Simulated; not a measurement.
# Vibrations at H_O in LiTaO3 (R3c)

Which modes are local to H_O in LiTaO3 (R3c), and how do they shift with mass?

Program: an electronic-structure code. Level of theory: plane-wave PAW DFT, PBE; finite-displacement force constants among the atoms nearest to a defect, the others at rest. Results are calculated unless marked as measured.

## (1) Starting point

The cell holds 80 atoms: 16 Li, 16 Ta, 47 O and 1 H. Cell: a = 11.049 Å, b = 11.049 Å, c = 11.049 Å, α = 56.1°, β = 56.1°, γ = 56.1°. It derives from LiTaO3 (space group R3c). Nearest the centre at fractional (0.681, 0.363, 0.559): H56 at 0.09 Å, Ta3 at 2.11 Å, Ta54 at 2.16 Å, Li42 at 2.22 Å, Li51 at 2.39 Å, O57 at 2.67 Å, O58 at 2.72 Å, O55 at 2.73 Å. The cell carries charge +1.

The cell's shortest repeat is 10.4 Å.

## (2) Vibrational modes, charge +1

Forces under small displacements give the force constants. A mode that lives on the defect needs only the atoms around it, at up to six displacements each.

The 5 atoms nearest to the defect's starting centre are displaced in turn, the others stay at rest.

Input file phon.qp1/input.yaml:

```yaml
crystal:
  lattice:
    - [5.19138264, 2.99724613, 9.2809522]
    - [-5.19138264, 2.99724613, 9.2809522]
    - [0.0, -5.99449237, 9.28095217]
  atoms:
    - { symbol: Li, position: [0.14250420147, 0.14253571699, 0.14056281663] }
    - { symbol: Li, position: [0.38749719295, 0.38347058131, 0.38666173811] }
    - { symbol: Ta, position: [0.48007660232, 0.51123175421, 0.49747936079] }
[... 4 atom lines left out ...]
    - { symbol: O, position: [0.0595341812, 0.18141595895, 0.35967810852] }
    - { symbol: O, position: [0.11215957695, 0.42932413805, 0.30894642808] }
[... 1 atom line left out ...]
    - { symbol: Li, position: [0.14178477559, 0.14174041921, 0.63979392216] }
    - { symbol: Li, position: [0.39255316407, 0.39123487341, 0.88956328251] }
[... 1 atom line left out ...]
    - { symbol: Ta, position: [0.25110729674, 0.24999229025, 0.75086955606] }
    - { symbol: O, position: [0.43439198245, 0.3071056278, 0.61291905357] }
[... 14 atom lines left out ...]
    - { symbol: O, position: [0.30260325944, 0.61406647976, 0.43455125114] }
[... 2 atom lines left out ...]
    - { symbol: Ta, position: [0.50142165205, 0.9998435473, 1.00017236815] }
[... 1 atom line left out ...]
    - { symbol: O, position: [0.42989256603, 0.80912855205, 0.61178631558] }
[... 1 atom line left out ...]
    - { symbol: O, position: [0.36505653393, 0.55630567629, 0.6826425484] }
[... 4 atom lines left out ...]
    - { symbol: Li, position: [0.90646791831, 0.3951908306, 0.38259804757] }
    - { symbol: Ta, position: [1.00005004755, 0.50067722326, 0.50106249815] }
    - { symbol: Ta, position: [0.75111122739, 0.25075812297, 0.25077397872] }
    - { symbol: O, position: [0.93195868869, 0.30814486005, 0.11123969872] }
[... 3 atom lines left out ...]
    - { symbol: O, position: [0.61493094659, 0.42874328855, 0.31328418814] }
    - { symbol: O, position: [0.80816759108, 0.11155506497, 0.4314465269] }
    - { symbol: Li, position: [0.63970809747, 0.13279432358, 0.64320127698] }
[... 2 atom lines left out ...]
    - { symbol: Ta, position: [0.74965601085, 0.24584228288, 0.7579510221] }
    - { symbol: O, position: [0.92453835597, 0.31171037645, 0.60859883029] }
    - { symbol: H, position: [0.67039461851, 0.36796571938, 0.56331739828] }
    - { symbol: O, position: [0.8565993382, 0.06753605296, 0.67595226429] }
    - { symbol: O, position: [0.56027401988, 0.18152258984, 0.85786481496] }
    - { symbol: O, position: [0.61038086583, 0.43128453361, 0.80717236232] }
    - { symbol: O, position: [0.80690055094, 0.11435191842, 0.93458700237] }
    - { symbol: Li, position: [0.64601641223, 0.63913747636, 0.14095487276] }
[... 1 atom line left out ...]
    - { symbol: Ta, position: [1.00072470777, 1.00217619379, 0.49849314471] }
    - { symbol: Ta, position: [0.75188939939, 0.75055518129, 0.25008715121] }
[... 2 atom lines left out ...]
    - { symbol: O, position: [0.86412510926, 0.55876726687, 0.17985362314] }
    - { symbol: O, position: [0.56282412657, 0.67336046631, 0.36621652556] }
[... 1 atom line left out ...]
    - { symbol: O, position: [0.81000798271, 0.61132139245, 0.43014189985] }
    - { symbol: Li, position: [0.63997500902, 0.63964974348, 0.64011986197] }
    - { symbol: Li, position: [0.89375138763, 0.88535788602, 0.89150269305] }
[... 6 atom lines left out ...]
    - { symbol: O, position: [0.61022964862, 0.92894014211, 0.81066933113] }
    - { symbol: O, position: [0.8096200848, 0.61085102542, 0.93115216902] }
  host:
    repeats: [2, 2, 2]
    atoms:
      - { symbol: Li, position: [0.28191783, 0.28191783, 0.28191783] }
      - { symbol: Li, position: [0.78191783, 0.78191783, 0.78191783] }
      # ... 8 more atoms of the perfect host
total_charge: 1
basis:
  ecutwfc: 420
  xc_grid: 2
hamiltonian:
  xc: pbe
kpoints:
  mp_grid: { grid: [1, 1, 1] }
scf:
  occupations: { method: fermi_dirac, width: 0.01 }
  max_iter: 100
output: {}
checkpoint:
  read: "../qp1.relax_smeared.run"
  write: "../phon.qp1.run"
  compress: false
  write_wavefunctions: false
  write_every: 100000
phonons:
  supercell: [1, 1, 1]
  displaced_sites: [2, 41, 50, 53, 55]
```

Command:

```bash
$ dft run input.yaml --threads 4 --pin off --max-ram 7536MiB --backend cpu --events-out ev --progress --plain --runs-dir out
```

Numbers of over 12 decimals in the logs are rounded to 6 here.

Output:

```text
[... repeated set-up lines and file paths are left out, and long positions are rounded to six places ...]
Engine: dft, x86_64-unknown-linux-gnu
Pseudopotentials: kind: paw
Pseudopotential: Li, paw, valence charge 3, recommended cutoff 420 eV (normal), Li.paw
Pseudopotential: Ta, paw, valence charge 13, recommended cutoff 420 eV (normal), Ta.paw
Pseudopotential: O, paw, valence charge 6, recommended cutoff 420 eV (normal), O.paw
Pseudopotential: H, paw, valence charge 1, recommended cutoff 420 eV (normal), H.paw
Functional definition: PBE
  parameter kappa = 0.804
  parameter beta = 0.066725
  exchange = pbe_x(kappa = kappa, mu = beta*pi^2/3)
  correlation = pbe_c(beta = beta)
Crystal: 80 atoms, lattice volume = 866.461 Å³
Basis set: ecut = 420 eV, 16993 PW (Γ), exchange–correlation on 150×150×150 points (8 copies of the dense FFT grid, shifted against one another)
Bands: 349, of which v1, the nominal top of the filled ones, is band 269 counted from 1 (268 counted from 0)
Symmetry: 1 space group operations
k-points: 1
Non-local potential: Li, projectors of the file, l = 0: 3, l = 1: 2, l = 2: 1
Non-local potential: Ta, projectors of the file, l = 0: 3, l = 1: 2, l = 2: 2, l = 3: 1
Non-local potential: O, projectors of the file, l = 0: 2, l = 1: 2, l = 2: 1
Non-local potential: H, projectors of the file, l = 0: 2, l = 1: 1
PAW form: soft (Blöchl's): semilocal exchange-correlation on the pseudo side does not see the compensation charge
PAW one-centre angular grid: Li, 110 points (default); XC on 64 Gauss nodes
PAW one-centre angular grid: Ta, 590 points (default); XC on 64 Gauss nodes
PAW one-centre angular grid: O, 110 points (default); XC on 64 Gauss nodes
PAW one-centre angular grid: H, 110 points (default); XC on 64 Gauss nodes
Initial density: read from a saved state, or passed on in memory by an earlier SCF of this step, an earlier step, the calling program or the single point that the run made first
Initial wavefunctions: those read from a saved state, or passed on in memory by an earlier step or the calling program
Functional: x = pbe(κ = 0.804, μ = 0.219515), c = pbe(β = 0.066725)
iter 1 solved again at ethr=5.57e-12 eV; its pass at ethr=3.10e-3 eV (dr2=3.00e-8 eV) is discarded
SCF iter   1: F=—  HF=-188982.383075 eV  |F-HF|=—  |Δ(HF+E_count)|=         —  Δρ=1.80e-6  dr2=2.99e-8  ethr=5.57e-12  ⟨swp⟩=2.0  Hψ=973  notcnv=0
preconditioner: auto → Resta (q_TF=auto, 2.520 Å⁻¹)  ε∞=5.0  [insulator: Δε(μ)=3.739 eV  Ē_g=12.282 eV  σ=0.010 eV  W_gap=1.00  n_scr=234 (ndim 8)  ℏωp=24.5 eV  f_vac=0.022  D(μ)=0.00/eV (n_scr^D=0)  ε∞_Penn≈5.0]
SCF iter   2: F=—  HF=-188982.383075 eV  |F-HF|=—  |Δ(HF+E_count)|=   4.25e-9  Δρ=9.72e-7  dr2=1.11e-8  ethr=5.56e-12  ⟨swp⟩=2.0  Hψ=450  notcnv=0
SCF iter   3: F=—  HF=-188982.383075 eV  |F-HF|=—  |Δ(HF+E_count)|=   3.61e-9  Δρ=5.98e-7  dr2=4.84e-9  ethr=2.07e-12  ⟨swp⟩=2.0  Hψ=389  notcnv=0
SCF iter   4: F=—  HF=-188982.383075 eV  |F-HF|=—  |Δ(HF+E_count)|=   2.44e-9  Δρ=1.38e-7  dr2=1.67e-10  ethr=1.00e-12  ⟨swp⟩=2.0  Hψ=601  notcnv=0
SCF iter   5: F=-188982.383075 eV  HF=-188982.383075 eV  |F-HF|=5.82e-11  |Δ(HF+E_count)|=    0.00e0  Δρ=9.00e-8  dr2=5.92e-11  ethr=1.00e-12  ⟨swp⟩=4.0  Hψ=1031  notcnv=0
SCF 1 converged in 5 iterations: F = -188982.383075 eV  dr2 = 5.92e-11
[...]
SCF 2 converged in 10 iterations: F = -188982.382993 eV  dr2 = 1.40e-12
[...]
SCF 3 converged in 5 iterations: F = -188982.382994 eV  dr2 = 3.44e-12
[...]
SCF 4 converged in 10 iterations: F = -188982.382973 eV  dr2 = 1.29e-12
[...]
SCF 5 converged in 5 iterations: F = -188982.382971 eV  dr2 = 2.88e-12
[...]
SCF 6 converged in 10 iterations: F = -188982.382980 eV  dr2 = 1.43e-12
[...]
SCF 7 converged in 5 iterations: F = -188982.382977 eV  dr2 = 2.75e-12
[...]
SCF 8 converged in 9 iterations: F = -188982.383070 eV  dr2 = 1.63e-12
[...]
SCF 9 converged in 5 iterations: F = -188982.383062 eV  dr2 = 2.87e-12
[...]
SCF 10 converged in 9 iterations: F = -188982.383064 eV  dr2 = 2.18e-12
[...]
SCF 11 converged in 5 iterations: F = -188982.383066 eV  dr2 = 3.25e-12
[...]
SCF 12 converged in 9 iterations: F = -188982.383070 eV  dr2 = 4.71e-12
[...]
SCF 13 converged in 5 iterations: F = -188982.383070 eV  dr2 = 2.68e-12
[...]
SCF 14 converged in 10 iterations: F = -188982.383059 eV  dr2 = 6.40e-13
[...]
SCF 27 converged in 5 iterations: F = -188982.383066 eV  dr2 = 2.83e-12
[...]
SCF 28 converged in 9 iterations: F = -188982.383064 eV  dr2 = 2.38e-12
[...]
SCF 29 converged in 5 iterations: F = -188982.383072 eV  dr2 = 2.77e-12
[...]
SCF 30 converged in 10 iterations: F = -188982.383065 eV  dr2 = 5.16e-13
[...]
SCF 31 converged in 5 iterations: F = -188982.383070 eV  dr2 = 2.73e-12
SCF converged after 5 iterations
Free energy (F): -188982.383075 eV
Harris-Foulkes:  -188982.383075 eV  (|F-HF|=5.82e-11)
Internal energy: -188982.383075 eV  (E = F + TS)
E sigma→0 (E₀):  -188982.383075 eV
Fermi energy:    9.165545 eV
--- Per-component energies (eV) ---
  E_band       = -4931.245171
  E_kinetic    = 14397.279103
  E_local      = -32476.869682  (includes V_loc(G=0)·N_el)
  E_nonlocal   = 1949.993786
  E_hartree    = 11398.466621
  E_xc         = -7131.277576
  E_vxc        = -7904.229347  (∫ρ·V_xc dr)
  E_paw        = -142116.556377  (= ΣΔE_a)
  E_vpaw       = -3694.469559  (= ΣTr[D̂ρ^β])
  E_aug_tail   = 0.117415  (compensation charges beyond the density's cutoff)
  E_ewald      = -35003.536365
  E_smearing   = -0.000000  (= −TS)
  E_closure    = 0.000000  (closes the sum)
  E_deformation_potential = 17.533422  (in the stress; not in F)
  Σ components = -188982.383075   (vs F -188982.383075, Δ=0.00e0)
--- Forces (eV/Å), atoms counted from 1 ---
  atom   1  Li    -0.00039591     0.00001350     0.00074933
  atom   2  Li    -0.00059625    -0.00061510    -0.00159292
  atom   3  Ta    -0.00023996     0.00036271     0.00073814
  [... 11 atoms left out ...]
  atom  15  O      0.00050889    -0.00050369     0.00101920
  [... 26 atoms left out ...]
  atom  42  Li    -0.00014229    -0.00154654    -0.00096582
  [... 6 atoms left out ...]
  atom  49  O      0.00006351     0.00117613     0.00139289
  [... 1 atom left out ...]
  atom  51  Li     0.00154661    -0.00039562    -0.00012047
  [... 2 atoms left out ...]
  atom  54  Ta    -0.00212602     0.00438793     0.00260316
  atom  55  O      0.00099627    -0.00040507    -0.00087488
  atom  56  H     -0.00087450     0.00084093    -0.00252702
  atom  57  O     -0.00081395    -0.00113887    -0.00011621
  atom  58  O     -0.00070902     0.00113757    -0.00070629
  [... 22 atoms left out ...]
  max |Σ_I F_I| component: 4.70e-6 eV/Å
--- Band table (eV) ---
  k-point 0: bands = ["-59.8448", "-59.7592", "-59.7485", "-59.7238", [... 341 left out ...] "17.3611", "17.3849", "17.4066", "17.4665"]
--- Phonons: 30 displaced members + reference (amplitude 0.0025 Å, Σ member SCF iterations 220) ---
  symmetry images taken by strict's conditions (phonons.symmetry_images: auto; settled by no image being taken that strict refuses)
  force constants formed among 5 of 80 sites (Ta 2, Li 41, Li 50, Ta 53, H 55); the other 75 at rest. The modes move the named sites alone.
  the frequencies, the zero-point energy and the sums are of the block with the acoustic sum rule laid on its rows. Row sums over every site: 2.3e-4 eV/Å² at the most
  transpose residual: 1.7e-4 eV/Å²
  largest component of a force at the reference: 4.4e-3 eV/Å on a named site, 4.6e-3 eV/Å on a site at rest
  frequencies among the named sites at Γ of the cell (cm⁻¹): 183.87 193.18 210.53 212.22 222.37 225.33 265.67 300.79 318.06 341.46 349.94 367.12 766.60 837.59 1257.47
  unstable modes among the named sites: 0
  frequencies as built, with no sum rule (cm⁻¹): 183.87 193.18 210.53 212.22 222.37 225.33 265.69 300.80 318.07 341.47 349.94 367.12 766.60 837.58 1257.46
  zero-point energy: 0.375188 eV/cell   skipped modes (ω ≤ 0): 0
  not written: the harmonic force-constant file, the file of eigenvectors (these modes' are written with the force constants), the density of states and the dispersion, which are of every site
```

Wall time 3.1 min (4 threads of Intel Xeon Platinum 8559C (Emerald Rapids), shared host); peak memory 1.4 GiB.

Frequencies (cm⁻¹): 184, 193, 211, 212, 222, 225, 266, 301, 318, 341, 350, 367, 767, 838, 1257.

The highest modes, neighbours within 0.3 cm⁻¹ together, with the atoms that hold the largest share of the mass-weighted motion:

```tsv
mode (cm⁻¹)	modes	mostly on	share
1257	1	H56	1.00
838	1	H56	1.00
767	1	H56	0.99
367	1	Li51	0.96
350	1	2 Li atoms	0.98
341	1	2 Li atoms	0.98
318	1	Li42	0.94
301	1	Li42	0.84
266	1	Li51	0.72
225	1	2 Ta atoms	0.95
222	1	Ta3	0.91
212	1	2 Ta atoms	0.96
```

Displacements in the mode at 1257 cm⁻¹, the longest set to 1:

```tsv
atom	x	y	z
H56	-0.81	0.26	-0.53
```

The same force constants with one atom's mass changed (harmonic; one of equivalent atoms and modes; a selection: the three modes with most weight on each atom were tried, and rows pass where the shift fits the atom's share). 0.113 u is the muon, whose zero-point motion makes the harmonic value poor.

```tsv
atom	mass (u)	new mass (u)	mode (cm⁻¹)	with the new mass (cm⁻¹)	old over new
H56	1.008	0.113	1258	3746	0.336
H56	1.008	0.113	838	2493	0.336
H56	1.008	0.113	767	2279	0.336
H56	1.008	2.014	1258	890	1.412
H56	1.008	2.014	838	594	1.410
H56	1.008	2.014	767	545	1.407
H56	1.008	3.016	1258	728	1.727
H56	1.008	3.016	838	487	1.719
H56	1.008	3.016	767	449	1.708
Li51	6.940	6.015	367	393	0.933
Li42	6.940	6.015	318	339	0.939
Li42	6.940	6.015	301	320	0.940
Li51	6.940	6.015	266	279	0.951
```

## (3) Summary of results

```json
{
 "atoms displaced": "5",
 "highest modes": "1257, 838, 767, 367 cm⁻¹",
 "highest mode lies on": "H56, share 1.00"
}
```

In words: The highest mode among the displaced atoms lies at 1257 cm⁻¹, with a share of 1.00 on H56. More than 3 % above the host's highest zone-centre mode (883 cm⁻¹, from a linear-response run of the host's unit cell, which may be at another functional or a lower cutoff, so it is good to some per cent) lie 1257 cm⁻¹ (H56). A mode above the host's spectrum can't spread into the crystal, and holding atoms can only lower the highest mode, so that one is local unless the host has higher modes off the zone centre. In the relaxed cell the nearest neighbours of H56 are Ta3 at 2.04 Å, Ta54 at 2.18 Å and Li42 at 2.30 Å. Deuterium moves the 1258 cm⁻¹ mode to 890 cm⁻¹, a ratio of 1.412 against √2 = 1.414 for a hydrogen on a fixed wall. Limits: harmonic modes at zero temperature, the far atoms held, one cell of 80 atoms sampled at the zone centre, and PBE's own bond lengths, which move frequencies by a few per cent.

[Logs are printed without paths, hosts, clocks, repeated set-up lines and the standing remarks that a program may print on its own settings, such as how far it seeks lower states.]

[Hosts, paths, dates, database ids (printed as entryN), source tags and the programs' standing remarks are cut or masked in the printed files.]

[For some hosts the program warned that the k-mesh of the response run may be too coarse for force constants and the static dielectric constant; such warnings are not shown here.]
